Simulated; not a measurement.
# Bands, cutoff and cost in G0W0 for ZnAs2 (P2_1/c), part 2 of 2

Aim: see how the G0W0 gap of ZnAs2 (P2_1/c) on r2SCAN moves with empty bands and screening cutoff, and what each rung costs.

G0W0 on r2SCAN, plane waves, PAW. Known limits of the many-body steps: not at the basis limit; no spin-orbit coupling; coarse k mesh.

So far. Step 4 (2813 empty bands, screening to 170 eV): Against the run with 2×2×2 mesh, 1464 empty bands, screening to 110 eV, hard PAW files, the gap moves by −0.010 eV.

### 5. 5321 empty bands, screening to 260 eV

Contents of input.yaml:

```yaml
crystal:
  lattice:
    - [9.287, 0.0, 0.0]
    - [0.0, 7.691, 0.0]
    - [-1.7036414537, 0.0, 7.8267302111]
  atoms:
    - { symbol: Zn, position: [0.3925, 0.0963, 0.2207] }
    - { symbol: Zn, position: [0.6075, 0.5963, 0.2793] }
    - { symbol: Zn, position: [0.6075, 0.9037, 0.7793] }
    - { symbol: Zn, position: [0.3925, 0.4037, 0.7207] }
    - { symbol: Zn, position: [0.0809, 0.7479, 0.3957] }
    - { symbol: Zn, position: [0.9191, 0.2479, 0.1043] }
    - { symbol: Zn, position: [0.9191, 0.2521, 0.6043] }
    - { symbol: Zn, position: [0.0809, 0.7521, 0.8957] }
    - { symbol: As, position: [0.2414, 0.4918, 0.4368] }
    - { symbol: As, position: [0.7586, 0.9918, 0.0632] }
    - { symbol: As, position: [0.7586, 0.5082, 0.5632] }
    - { symbol: As, position: [0.2414, 0.0082, 0.9368] }
    - { symbol: As, position: [0.3803, 0.4224, 0.2226] }
    - { symbol: As, position: [0.6197, 0.9224, 0.2774] }
    - { symbol: As, position: [0.6197, 0.5776, 0.7774] }
    - { symbol: As, position: [0.3803, 0.0776, 0.7226] }
    - { symbol: As, position: [0.0691, 0.2532, 0.3919] }
    - { symbol: As, position: [0.9309, 0.7532, 0.1081] }
    - { symbol: As, position: [0.9309, 0.7468, 0.6081] }
    - { symbol: As, position: [0.0691, 0.2468, 0.8919] }
    - { symbol: As, position: [0.2401, 0.013, 0.4345] }
    - { symbol: As, position: [0.7599, 0.513, 0.0655] }
    - { symbol: As, position: [0.7599, 0.987, 0.5655] }
    - { symbol: As, position: [0.2401, 0.487, 0.9345] }
kpoints:
  mp_grid: { grid: [2, 2, 2] }
hamiltonian:
  xc: r2scan
  pseudopotentials: { kind: paw, source: dft }
scf:
  occupations: { method: fixed }
gw:
  n_empty_bands: 5321
  ecut_chi: 260.0
  qp_bands: [v4, c4]
  qp_kpoints: band_edges
  screening: { model: contour_deformation }
```

Started as:

```sh
dft run input.yaml --threads 32 --pin off --max-ram 129024MiB --backend cuda --events-out ev --progress --plain --runs-dir out --devices 1 --max-vram 157GiB  # rebuilt from the run's record
```

Numbers of over 12 decimals in the logs are rounded to 6 here.

The program printed:

```text
GPUs: using 1 of 1 available (devices: 1).
[...]
Crystal: 24 atoms, lattice volume = 559.035 Å³
Basis set: ecut = 660 eV, 21525 PW (Γ), exchange–correlation on 320×288×288 points (64 copies of the dense FFT grid, shifted against one another)
Bands: 240, of which v1, the nominal top of the filled ones, is band 200 counted from 1 (199 counted from 0)
Symmetry: 4 space group operations
[...]
k-points: 8
[...]
7   198      7.1264   -16.9895     1.4792   -15.0816  0.7372     6.6561     6.6976  root ?
     7   199      7.3460   -17.1333     1.4684   -15.2347  0.7381     6.8736     6.9158  root ?
     7   200      7.3460   -17.1333     1.4684   -15.2347  0.7381     6.8736     6.9158  root ?
     7   201     10.2234    -9.3392    -3.9207   -13.2249  0.7471    10.1885    10.1884  root
     7   202     10.2234    -9.3392    -3.9207   -13.2249  0.7471    10.1885    10.1884  root
     7   203     10.3184    -8.9438    -3.9317   -12.8093  0.7494    10.2525    10.2522  root
     7   204     10.3184    -8.9438    -3.9317   -12.8093  0.7494    10.2525    10.2522  root
[key lines of the parts left out:]
SCF converged after 12 iterations
```

Run time: 11 min. Hardware: 1 × NVIDIA GB200 with 32 threads of Arm Neoverse V2, shared host; peak memory 54 GiB.

This step gave:

* bands summed: 5521
* RPA ε∞ on this mesh (eigenvalues): 12.86, 14.10, 35.46
* plane waves in the screening matrix: 5331
* G0W0 gap on the mesh: 0.8610 eV
* k of the valence top: 0, 0, 0
* k of the conduction bottom: 0, 0, 0
* starting gap on the mesh: 0.4947 eV
* least direct G0W0 gap on the computed points: 0.8610 eV

Against the run with 2×2×2 mesh, 2813 empty bands, screening to 170 eV, hard PAW files, the gap moves by −0.017 eV.

### 6. Changing the k mesh: 2×4×4 mesh, 743 empty bands, screening to 70 eV, hard PAW files

A second mesh at equal bands and cutoff isolates the sampling error. Bands and cutoff differ from the step before, so it is read against an earlier run that matches them.

input.yaml, as its differences from that of step 5:

```diff
@@ -31,3 +31,3 @@
 kpoints:
-  mp_grid: { grid: [2, 2, 2] }
+  mp_grid: { grid: [2, 4, 4] }
 hamiltonian:
@@ -38,4 +38,4 @@
 gw:
-  n_empty_bands: 5321
-  ecut_chi: 260.0
+  n_empty_bands: 743
+  ecut_chi: 70.0
   qp_bands: [v4, c4]
```

The program printed:

```text
GPUs: using 1 of 1 available (devices: 1).
[...]
Crystal: 24 atoms, lattice volume = 559.035 Å³
Basis set: ecut = 660 eV, 21525 PW (Γ), exchange–correlation on 320×288×288 points (64 copies of the dense FFT grid, shifted against one another)
Bands: 240, of which v1, the nominal top of the filled ones, is band 200 counted from 1 (199 counted from 0)
Symmetry: 4 space group operations
[...]
k-points: 18 of 32
[...]
8   204      9.9616    -8.6453    -3.3917   -12.2898  0.7730    10.2174    10.2143  root
[...]
9   201      8.9765   -10.4938    -3.1194   -14.0078  0.7764     9.3831     9.3711  root ?
[...]
17   201     10.2157    -9.4001    -3.4986   -13.2295  0.7654    10.5533    10.5464  root
    17   202     10.2157    -9.4001    -3.4986   -13.2295  0.7654    10.5533    10.5464  root
    17   203     10.3109    -8.9992    -3.5219   -12.8175  0.7671    10.6125    10.6074  root
    17   204     10.3109    -8.9992    -3.5219   -12.8175  0.7671    10.6125    10.6074  root
[key lines of the parts left out:]
SCF converged after 12 iterations
```

Run time: 2.7 min. Hardware: 1 × NVIDIA GB200 with 32 threads; peak memory 19 GiB; 7.7 min of CPU time.

This step gave:

```
bands summed                                 : 943
RPA ε∞ on this mesh (eigenvalues)            : 9.772, 10.65, 18.02
plane waves in the screening matrix          : 763
G0W0 gap on the mesh                         : 0.9153 eV
k of the valence top                         : 0, 0, 0
k of the conduction bottom                   : 0, 0, 0
starting gap on the mesh                     : 0.4962 eV
least direct G0W0 gap on the computed points : 0.9153 eV
```

Against the run with 2×2×2 mesh, 743 empty bands, screening to 70 eV, hard PAW files, the gap moves by +0.05 eV.

### 7. The runs together

Times are wall times on 1 × NVIDIA GB200 with 32 threads of Arm Neoverse V2, shared host, good to a factor of about two.

```csv
mesh,files,frequency,bands summed,cutoff (eV),start (eV),G0W0 (eV),time,host memory (GiB)
2×2×2,hard PAW,contour deformation,943,70,0.495,0.867,33 s,9.9
2×2×2,hard PAW,contour deformation,1664,110,0.495,0.889,68 s,15
2×2×2,hard PAW,contour deformation,3013,170,0.495,0.878,2.8 min,27
2×2×2,hard PAW,contour deformation,5521,260,0.495,0.861,11 min,54
2×4×4,hard PAW,contour deformation,943,70,0.496,0.915,2.7 min,19
```

How the two edges are built up, in eV (the quasiparticle level is the starting level plus Σx plus Σc less Vxc):

| run | edge | start | Σx | Σc | Vxc | Z | QP |
| --- | --- | --- | --- | --- | --- | --- | --- |
| 943 bands | valence top | 8.33 | -17.41 | 1.56 | -15.74 | 0.75 | 8.23 |
| 943 bands | conduction bottom | 8.82 | -9.70 | -3.31 | -13.29 | 0.76 | 9.09 |
| 1664 bands | valence top | 8.33 | -17.41 | 1.38 | -15.74 | 0.75 | 8.05 |
| 1664 bands | conduction bottom | 8.82 | -9.70 | -3.47 | -13.29 | 0.76 | 8.94 |
| 3013 bands | valence top | 8.33 | -17.41 | 1.28 | -15.74 | 0.75 | 7.94 |
| 3013 bands | conduction bottom | 8.82 | -9.70 | -3.59 | -13.29 | 0.76 | 8.82 |
| 5521 bands | valence top | 8.33 | -17.41 | 1.23 | -15.74 | 0.75 | 7.89 |
| 5521 bands | conduction bottom | 8.82 | -9.70 | -3.65 | -13.29 | 0.76 | 8.75 |

### 8. What came out

```json
{
 "943 bands, 70 eV": "0.867 eV",
 "1664 bands, 110 eV": "0.889 eV",
 "3013 bands, 170 eV": "0.878 eV",
 "5521 bands, 260 eV": "0.861 eV",
 "mesh and start": "2×2×2, r2SCAN"
}
```

What this shows: From 943 to 5521 bands the gap moves by −0.01 eV while the time grows 19-fold. Σc changes by −0.33 eV at the valence top and −0.34 eV at the conduction bottom, so the levels themselves move more than the gap between them. On the 2×4×4 mesh in place of 2×2×2 the gap differs by +0.05 eV, of which +0.002 eV is already in the start. Gaps are over the mesh's points; an edge off the mesh would be missed. The 2×2×2 mesh is coarse for this cell (its supercell is 15 Å along the shortest edge). The RPA ε∞ on it, from the r2SCAN start, is 12.86, 14.10 and 35.46; such meshes misread the long-range screening, most where the gap is narrow. The many-body steps are scalar-relativistic: spin-orbit coupling is not in them. The program marks a band-edge row as in doubt, so the gap is less sure than its digits.

[Paths, hosts, dates, memory and timing lines, banners, echoed tables and standing remarks are left out of the program output.]

[Logs are printed without paths, hosts, clocks, repeated set-up lines and the standing remarks that a program may print on its own settings, such as how far it seeks lower states.]

[Runs of the session that timed out or met a known fault of the program may be left out.]

[Cells called generated may have been cut or substituted from an entry of the Crystallography Open Database or the Materials Project.]

[Hosts, paths, dates, database ids (printed as entryN), source tags and the programs' standing remarks are cut or masked in the printed files.]
